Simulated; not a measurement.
# Polarisability and absorbance of two-dimensional WS2F2 (model structure), part 2 of 2

A sheet has no bulk dielectric constant, so the results for WS2F2 (model structure) are given per area. The structure is a model built here, which may or may not match a known phase.

DFT, PBE, plane-wave PAW, default files, scalar-relativistic, independent-particle optical response without local fields.

So far: The starting structure; Relaxation.

## (3) Ground state and bands

The self-consistent density comes first; it also tells whether there is a gap, which decides the occupations and the need for a Drude term.

This step: DFT, PBE, plane-wave PAW, default files, scalar-relativistic, ground state.

The cell differs from the one that the last finished run ended in (c 32.392 → 18.150 Å).

input.yaml reads:

```yaml
crystal:
  lattice:
    - [5.9827728093, -0.3275415933, 0.0]
    - [-0.3526501078, 5.981345324, 0.0]
    - [0.0, 0.0, 18.15]
  atoms:
    - { symbol: W, position: [0.0429765554, -0.0429765554, 0.5] }
    - { symbol: S, position: [0.3983842514, 0.0325300163, 0.5] }
    - { symbol: S, position: [0.9674699837, 0.6016157486, 0.5] }
    - { symbol: F, position: [0.9340823197, 0.0659176803, 0.4132676344] }
    - { symbol: F, position: [0.9340823197, 0.0659176803, 0.5867323656] }
kpoints:
  mp_grid: { grid: [5, 5, 1] }
  band_path:
    path:
      - [0.0, 0.0, 0.0]
      - [-0.44909953, -0.44909953, 0.0]
      - [0.44909953, -0.55090047, 0.0]
      - [0.5, -0.5, 0.0]
      - [0.0, 0.0, 0.0]
    npoints: 15
scf:
  occupations: { method: fermi_dirac, width: 0.05 }
  n_extra_bands: 9
hamiltonian:
  xc: pbe
  pseudopotentials: { kind: paw }
output:
  forces: true
  stress: true
  populations: true
  write_bands: true
```

Started as:

```sh
> dft run input.yaml --threads 4 --pin off --max-ram 8192MiB --backend cpu --events-out ev --progress --plain --runs-dir out
```

Numbers of over 12 decimals in the logs are rounded to 6 here.

What it wrote:

```text
[...]
Crystal: 5 atoms, lattice volume = 647.402 Å³
Basis set: ecut = 420 eV, 12595 PW (Γ), exchange–correlation on 90×90×250 points (8 copies of the dense FFT grid, shifted against one another)
Bands: 29, of which v1, the nominal top of the filled ones, is band 20 counted from 1 (19 counted from 0)
Symmetry: 4 space group operations
[...]
k-points: 9 of 25 (time reversal used)
[...]
SCF iter   1: F=—  HF=-13806.953182 eV  |F-HF|=—  |Δ(HF+E_count)|=         —  Δρ=1.82e-3  dr2=2.38e-2  ethr=1.77e-3  ⟨swp⟩=7.1  Hψ=1371  notcnv=0  defer=1
[...]
SCF iter   8: F=-13806.954329 eV  HF=-13806.954329 eV  |F-HF|=7.11e-8  |Δ(HF+E_count)|=   2.42e-7  Δρ=1.86e-6  dr2=2.78e-8  ethr=2.50e-10  ⟨swp⟩=14.1  Hψ=1421  notcnv=0
SCF 1 converged in 8 iterations: F = -13806.954329 eV  dr2 = 2.78e-8
[...]
NSCF: frozen V_eff on 61 k-points
SCF converged after 8 iterations
Free energy (F): -13806.954329 eV
[...]
Internal energy: -13806.954329 eV  (E = F + TS)
E sigma→0 (E₀):  -13806.954329 eV
Fermi energy:    -3.848130 eV
[...]
--- Forces (eV/Å), atoms counted from 1 ---
  atom   1  W     -0.00354643     0.00353158     0.00000000
  atom   2  S      0.00878063     0.00506506     0.00000000
  atom   3  S     -0.00502816    -0.00880181     0.00000000
  atom   4  F     -0.00015909     0.00015843    -0.00552827
  atom   5  F     -0.00015909     0.00015843     0.00552827
  max |Σ_I F_I| component: 1.12e-4 eV/Å
--- Stress (GPa, compression-positive) ---
        0.017022      -0.004514       0.000000
       -0.004514       0.016984       0.000000
        0.000000       0.000000       0.003981
  P = ⅓ Tr σ = 0.0127 GPa (0.127 kbar)
--- Band table (eV; the first three rows and the last of 9) ---
  k-point 0: bands = [... 16 lower, -7.0177, -6.3009, -6.2117, -5.4613, -2.4793, -2.2482, -1.3605, -1.3545, ... 5 higher]
  k-point 1: bands = [... 16 lower, -6.9783, -6.2921, -6.1817, -5.3985, -2.4999, -2.2889, -1.4041, -1.3189, ... 5 higher]
  k-point 2: bands = [... 16 lower, -6.9363, -6.2839, -6.1263, -5.3195, -2.4818, -2.3509, -1.5083, -1.2556, ... 5 higher]
  k-point 8: bands = [... 16 lower, -7.0551, -6.2096, -6.1056, -5.0095, -2.6795, -2.3605, -1.2634, -1.0436, ... 5 higher]
--- Löwdin populations: 5 sites ---
  site symbol       q [e]
     0      W     12.6177
     1      S      6.2098
     2      S      6.2098
     3      F      7.3649
     4      F      7.3649
  spilling = 0.005822 (of n_electrons = 40.000000)
```

The job ended after 6.4 s (4 threads of Intel Xeon 6975P-C (Granite Rapids), shared host; peak memory 1.3 GiB; 24 s of CPU time).

This step gave:

```
free energy                  : -13806.9543 eV
Fermi energy                 : -3.848 eV
gap by band count            : 2.330 eV
electrons                    : 40
symmetry operations          : 4
gap on the k-mesh            : 2.330 eV
gap on the path              : 2.269 eV
least direct gap on the path : 2.269 eV
```

There is a gap, 2.27 eV on the path, so no carriers' term is needed. The cell is left with forces up to 0.01 eV/Å after its relaxation.

Electronic bands along the path, in eV, zero at the Fermi level; v1 is the highest filled band, c1 the lowest empty one:

```
          point     v4     v3     v2     v1    c1    c2    c3    c4
              Γ  -3.17  -2.45  -2.36  -1.61  1.37  1.60  2.49  2.49
0.53 of the way  -3.08  -2.42  -2.29  -1.44  1.37  1.49  2.42  2.60
              X  -3.20  -2.36  -2.25  -1.13  1.18  1.47  2.60  2.80
0.47 of the way  -3.08  -2.43  -2.27  -1.46  1.37  1.49  2.32  2.60
             A1  -3.20  -2.36  -2.25  -1.13  1.18  1.47  2.60  2.80
0.47 of the way  -3.21  -2.35  -2.25  -1.12  1.16  1.48  2.60  2.82
              Y  -3.21  -2.35  -2.25  -1.11  1.16  1.48  2.60  2.83
0.53 of the way  -3.19  -2.41  -2.31  -1.39  1.24  1.54  2.53  2.66
              Γ  -3.17  -2.45  -2.36  -1.61  1.37  1.60  2.49  2.49
```

## (4) Spectrum

The spectrum is a sum over vertical transitions between filled and empty bands at the fixed density, so many empty bands are needed.

This step: DFT, PBE, plane-wave PAW, default files, scalar-relativistic, independent-particle optical response without local fields.

input.yaml, the sections that differ from step 3:

```yaml
kpoints:
  mp_grid: { grid: [5, 5, 1] }
scf:
  occupations: { method: fixed }
output:
  optics:
    e_range: [0, 10]
    de: 0.05
    sigma: 0.1
    nscf_kmesh: { grid: [6, 6, 1] }
    bands: { spectra_wanted_up_to: 10 }
# crystal, hamiltonian: as in step 3
```

What it wrote:

```text
[...]
Crystal: 5 atoms, lattice volume = 647.402 Å³
Basis set: ecut = 420 eV, 12595 PW (Γ)
Bands: 25, of which v1, the nominal top of the filled ones, is band 20 counted from 1 (19 counted from 0)
Symmetry: 4 space group operations
[...]
k-points: 9 of 25 (time reversal used)
[...]
SCF iter   1: F=—  HF=-13806.954659 eV  |F-HF|=—  |Δ(HF+E_count)|=         —  Δρ=1.82e-3  dr2=2.44e-2  ethr=1.77e-3  ⟨swp⟩=5.7  Hψ=997  notcnv=0  defer=27
[...]
SCF iter  11: F=-13806.954945 eV  HF=-13806.954945 eV  |F-HF|=3.64e-12  |Δ(HF+E_count)|=  1.46e-11  Δρ=1.18e-8  dr2=1.19e-12  ethr=1.00e-12  ⟨swp⟩=9.0  Hψ=729  notcnv=0
SCF 1 converged in 11 iterations: F = -13806.954945 eV  dr2 = 1.19e-12
[...]
output.optics: what the bands over the 61 summed would add to eps1, eps2 and the energy-loss function is held between a lower and an upper bound (11 Lanczos steps). eps1, eps2 and their loss function (loss_summed_bands) are given on every row as the summed bands alone make them. Along an axis, on a row where the two bounds hold the loss function to about 1 % of the greater of itself and 0.5 % of |1/eps|, its cell (loss_completed) is given, with the completed eps1 and eps2 that it is formed of (a cell that is left empty reads nan in the table and null in the record). The two bounds hold it so along every axis on all 201 rows up to 10.000 eV. [rest of the remark cut]
SCF converged after 11 iterations
Free energy (F): -13806.954945 eV
[...]
Internal energy: -13806.954945 eV  (E = F + TS)
E sigma→0 (E₀):  -13806.954945 eV
Fermi energy:    -5.009457 eV
[...]
--- Band table (eV; the first three rows and the last of 9) ---
  k-point 0: bands = [... 16 lower, -7.0177, -6.3008, -6.2117, -5.4612, -2.4792, -2.2482, -1.3604, -1.3544, ... 1 higher]
  k-point 1: bands = [... 16 lower, -6.9782, -6.2921, -6.1816, -5.3984, -2.4999, -2.2888, -1.4040, -1.3188, ... 1 higher]
  k-point 2: bands = [... 16 lower, -6.9362, -6.2838, -6.1263, -5.3194, -2.4817, -2.3509, -1.5082, -1.2556, ... 1 higher]
  k-point 8: bands = [... 16 lower, -7.0550, -6.2095, -6.1056, -5.0095, -2.6795, -2.3604, -1.2633, -1.0435, ... 1 higher]
```

Elapsed: 19 s, on 4 threads; peak memory 1.8 GiB.

This step gave:

| Item | Value |
| --- | --- |
| static polarisability along x | 1.295 Å |
| onset (0.5 % absorbance, or the direct gap if higher) | 2.269 eV |
| strongest absorbance peak | 3.863 eV |
| peak absorbance | 13.10 % |
| least direct gap on the mesh | 2.269 eV |
| bands summed | 61 |
| spectra valid up to | 13.23 eV |
| program's estimate of the k-sum error in Im epsilon | 0.17 % |
| electrons in the f-sum | 19.39 |

The absorbance of the free sheet, E ∥ x or y has structure finer than the step of the table below, so its rows give means over 0.5 eV, whole bins alone (the curve runs from 0 to 10 eV). Peaks (eV: height): 3.85: 13.1, 4.40: 4.26, 4.95: 8.50, 5.95: 9.28, 6.30: 7.44, 7.85: 3.63, 9.75: 6.69.

Table of absorbance of the free sheet, E ∥ x or y by photon energy; means over each step:

```
photon energy (eV)  absorbance of the free sheet, E ∥ x or y (%)
               1.5                                             0
               2.0                                        0.0820
               2.5                                          2.01
               3.0                                          1.35
               3.5                                          1.47
               4.0                                          7.74
               4.5                                          2.53
               5.0                                          4.65
               5.5                                          2.47
               6.0                                          6.49
               6.5                                          5.73
               7.0                                          2.90
               7.5                                          1.37
               8.0                                          2.39
               8.5                                          2.69
               9.0                                          2.43
               9.5                                          3.76
```

The Im polarisability per area, E ∥ x or y has structure finer than the step of the table below, so its rows give means over 0.25 eV, whole bins alone (the curve runs from 0 to 10 eV). Peaks (eV: height): 2.800: 1.94, 3.850: 6.16, 4.950: 2.95, 5.950: 2.71, 9.750: 1.16.

Im polarisability per area, E ∥ x or y against photon energy; means over each step:

```
photon energy (eV)  Im polarisability per area, E ∥ x or y (Å)
              1.75                                           0
              2.00                                     0.00535
              2.25                                       0.594
              2.50                                        1.30
              2.75                                        1.68
              3.00                                       0.609
              3.25                                     0.00320
              3.50                                       0.127
              3.75                                        4.02
              4.00                                        3.56
              4.25                                        1.23
              4.50                                        1.02
              4.75                                       0.982
              5.00                                        2.14
              5.25                                       0.482
              5.50                                       0.892
              5.75                                       0.856
              6.00                                        2.25
              6.25                                        1.80
              6.50                                        1.51
              6.75                                       0.947
              7.00                                       0.681
              7.25                                       0.392
              7.50                                       0.223
              7.75                                       0.516
              8.00                                       0.445
              8.25                                       0.423
              8.50                                       0.477
              8.75                                       0.582
              9.00                                       0.419
              9.25                                       0.395
              9.50                                       0.623
              9.75                                       0.975
```

The Re polarisability per area, E ∥ x or y by photon energy:

photon energy (eV), Re polarisability per area, E ∥ x or y (Å) and a bar from the least value:
```
      0.0       1.30 #####################
      0.5       1.32 #####################
      1.0       1.38 #####################
      1.5       1.53 ######################
      2.0       1.92 #########################
      2.5       1.91 #########################
      3.0       0.37 ###############
      3.5       2.78 ##############################
      4.0      -2.15 
      4.5      -0.58 ##########
      5.0      -0.84 ########
      5.5       0.25 ###############
      6.0       0.07 #############
      6.5      -0.79 ########
      7.0      -0.80 ########
      7.5      -0.21 ############
      8.0      -0.28 ###########
      8.5       0.02 #############
      9.0      -0.03 #############
      9.5       0.18 ##############
     10.0      -0.16 ############
```

## (5) Static response with local fields

Perturbation theory gives the static response with local fields and the functional's kernel, and it needs no empty bands.

This step: DFT, PBE, plane-wave PAW, default files, scalar-relativistic, static field response by perturbation theory with local fields.

input.yaml, the sections that differ from step 4:

```yaml
crystal:
  lattice:
    - [5.9827728093, -0.3275415933, 0.0]
    - [-0.3526501078, 5.981345324, 0.0]
    - [0.0, 0.0, 18.15]
  atoms:
    - { symbol: W, position: [0.0429765554, -0.0429765554, 0.5] }
    - { symbol: S, position: [0.3983842514, 0.0325300163, 0.5] }
    - { symbol: S, position: [0.9674699837, 0.6016157486, 0.5] }
    - { symbol: F, position: [0.9340823197, 0.0659176803, 0.4132676344] }
    - { symbol: F, position: [0.9340823197, 0.0659176803, 0.5867323656] }
  periodic: [true, true, false]
dielectric: {}
# kpoints, scf, hamiltonian: as in step 4
# output: removed
```

What it wrote:

```text
[...]
Warning: crystal.symmetry: narrowed to the stabiliser of the run's FFT grids — unitary ops 4 → 2. A dielectric: run reduces its k-points by its symmetry operations and, unless it solves one direction alone, fills in the field directions that it does not solve by them, which is exact only for operations that map its FFT grids onto themselves: under any other, a row that it fills in would bear another direction's share of the grids' error, or an atom's Born charges a like atom's. Excluded: 2 operations. The run can therefore solve more perturbations, solve them on more k-points, or both, and cost more. [rest of the remark cut]
[...]
Crystal: 5 atoms, lattice volume = 1073.537 Å³
Basis set: ecut = 420 eV, 20875 PW (Γ), exchange–correlation on 90×90×432 points (8 copies of the dense FFT grid, shifted against one another)
Bands: 25, of which v1, the nominal top of the filled ones, is band 20 counted from 1 (19 counted from 0)
Symmetry: 4 space group operations
k-points: 13 of 25 (irreducible under 1 space group operation, time reversal used)
[...]
SCF iter   1: F=—  HF=-13806.953513 eV  |F-HF|=—  |Δ(HF+E_count)|=         —  Δρ=1.41e-3  dr2=2.39e-2  ethr=1.77e-3  ⟨swp⟩=6.4  Hψ=1658  notcnv=0  defer=39
[...]
SCF iter  10: F=-13806.954222 eV  HF=-13806.954222 eV  |F-HF|=5.82e-11  |Δ(HF+E_count)|=   7.63e-9  Δρ=7.39e-8  dr2=7.03e-11  ethr=1.00e-12  ⟨swp⟩=14.0  Hψ=1519  notcnv=0
SCF 1 converged in 10 iterations: F = -13806.954222 eV  dr2 = 7.03e-11
[...]
DFPT response loops at Γ: preconditioner auto → none (the input reference at scf.mixing.eps_inf says where Resta's filter doesn't serve); β = 0.50; Broyden in place of MSR1
── the response to a field inside a basis, on 6×6×1 k-points: an SCF that follows is theirs, and a resumed run solves both again ──
Bands: 21, of which v1, the nominal top of the filled ones, is band 20 counted from 1 (19 counted from 0)
k-points: 12 of 36 (irreducible under 2 space group operations, time reversal used)
[...]
Eigensolver: Dense (12 Hₖ)
SCF iter   1: F=—  HF=-13806.947352 eV  |F-HF|=—  |Δ(HF+E_count)|=         —  Δρ=6.41e-5  dr2=1.13e-5  ethr=1.00e-1
[...]
SCF iter   4: F=-13806.947354 eV  HF=-13806.947354 eV  |F-HF|=5.24e-8  |Δ(HF+E_count)|=   3.47e-8  Δρ=2.12e-6  dr2=7.45e-8  ethr=3.93e-9
SCF 1 converged in 4 iterations: F = -13806.947354 eV  dr2 = 7.45e-8
[...]
SCF converged after 10 iterations
Free energy (F): -13806.954222 eV
[...]
Internal energy: -13806.954222 eV  (E = F + TS)
E sigma→0 (E₀):  -13806.954222 eV
Fermi energy:    -6.729935 eV
[...]
--- Band table (eV; the first three rows and the last of 13) ---
  k-point 0: bands = [... 16 lower, -8.7382, -8.0213, -7.9322, -7.1817, -4.1997, -3.9686, -3.0809, -3.0749, ... 1 higher]
  k-point 1: bands = [... 16 lower, -8.6987, -8.0125, -7.9021, -7.1189, -4.2203, -4.0093, -3.1245, -3.0393, ... 1 higher]
  k-point 2: bands = [... 16 lower, -8.6567, -8.0043, -7.8467, -7.0399, -4.2022, -4.0713, -3.2287, -2.9760, ... 1 higher]
  k-point 12: bands = [... 16 lower, -8.7243, -7.9711, -7.8448, -6.9053, -4.3071, -4.0639, -2.9932, -2.9749, ... 1 higher]
--- Dielectric response (ions clamped): 3 representative field directions + reference, inside a basis on a mesh of 36 k-points (Σ response iterations 21) ---
  ε∞ (high-frequency dielectric tensor):
        1.260736     0.054489    -0.000000
        0.054489     1.261193    -0.000000
       -0.000000    -0.000000     1.076902
  α∞ (the layer's polarisability for a field applied outside it; Å, Gaussian; ε∞ is over the cell's 30.097 Å):
        0.624468     0.130503    -0.000000
        0.130503     0.625564    -0.000000
       -0.000000    -0.000000     0.184183
  Born effective charges Z* (e; rows j = field, columns β = displacement):
    site 0:
         2.78617    0.25989    0.00000
         0.25989    2.78836   -0.00000
        -0.00000   -0.00000    1.24071
    site 1:
        -1.50391   -0.30414    0.00000
        -0.64849   -0.17103    0.00000
         0.00000    0.00000   -0.07362
    site 2:
        -0.16706   -0.64288    0.00000
        -0.29853   -1.50788    0.00000
         0.00000    0.00000   -0.07362
    site 3:
        -0.55760    0.34357   -0.56308
         0.34357   -0.55472    0.56072
        -0.19491    0.19409   -0.54673
    site 4:
        -0.55760    0.34357    0.56308
         0.34357   -0.55472   -0.56072
         0.19491   -0.19409   -0.54673
  Z* charge neutrality: 2.348e-3 e pre-enforcement
  solved inside a basis spanned on kpoints, on 6×6×1 k-points, its susceptibility summed on 8×8×2: ε∞ is read to err by 1.6e-3, Z* by 1.6e-2 e (field_mesh: kpoints solves on kpoints); Z* is corrected for what the basis lacks
```

It took 50 s on 4 threads; peak memory 2.6 GiB; 3.1 min of CPU time.

This step gave:

* static polarisability along x: 0.6245 Å

Polarisability per area with local fields (Å):

```
0.6245 0.1305 0.0000
0.1305 0.6256 0.0000
0.0000 0.0000 0.1842
```

Diagonal elements. Born, by row:

```
atom  Z*xx (e)  Z*yy (e)  Z*zz (e)
  W1     2.786     2.788     1.241
  S2    -1.504    -0.171    -0.074
  S3    -0.167    -1.508    -0.074
  F4    -0.558    -0.555    -0.547
  F5    -0.558    -0.555    -0.547
```

The principal values of the polarisability per area with local fields are 0.1842, 0.4945 and 0.7556 Å.

## (6) Summary of results

```
gap on the path                                                   : 2.27 eV
least direct gap on the path                                      : 2.27 eV
static polarisability along x                                     : 1.30 Å
onset (0.5 % absorbance, or the direct gap if higher)             : 2.27 eV
strongest absorbance peak                                         : 3.86 eV
peak absorbance                                                   : 13.1 %
static polarisability along x (static response with local fields) : 0.625 Å
```

In words: At this level (PBE, independent particles) the WS2F2 sheet has a static in-plane polarisability of 1.30 Å (0.62 Å with local fields) and absorbs 0.8 % of green light at normal incidence. The gap on the path is direct, 2.27 eV. Lines 0.1 eV wide carry a tail of absorption under the direct gap, past the threshold already at 2.22 eV. In the base run the highest peak of the absorbance is 13.1 % of normally incident light, at 3.86 eV (E ∥ x, up to 10 eV). With local fields and the functional's kernel the static response is 0.625 against 1.30 for independent particles (-52 %). In the base spectrum excitons and phonon-assisted transitions are missing, and so are local fields; PBE gaps are as a rule too small, which pulls the onset down and the polarisability up. In the base run ε includes the program's bounded estimate of what the bands above those summed add. Spin-orbit coupling is left out although heavy atoms are present. In the base run the cell is 18.1 Å high, and the in-plane polarisability is (ε − 1) times that height over 4π; a run in another cell uses its own height.

[Logs are printed without paths, hosts, clocks, repeated set-up lines and the standing remarks that a program may print on its own settings, such as how far it seeks lower states.]

[Hosts, paths, dates, database ids (printed as entryN), source tags and the programs' standing remarks are cut or masked in the printed files.]
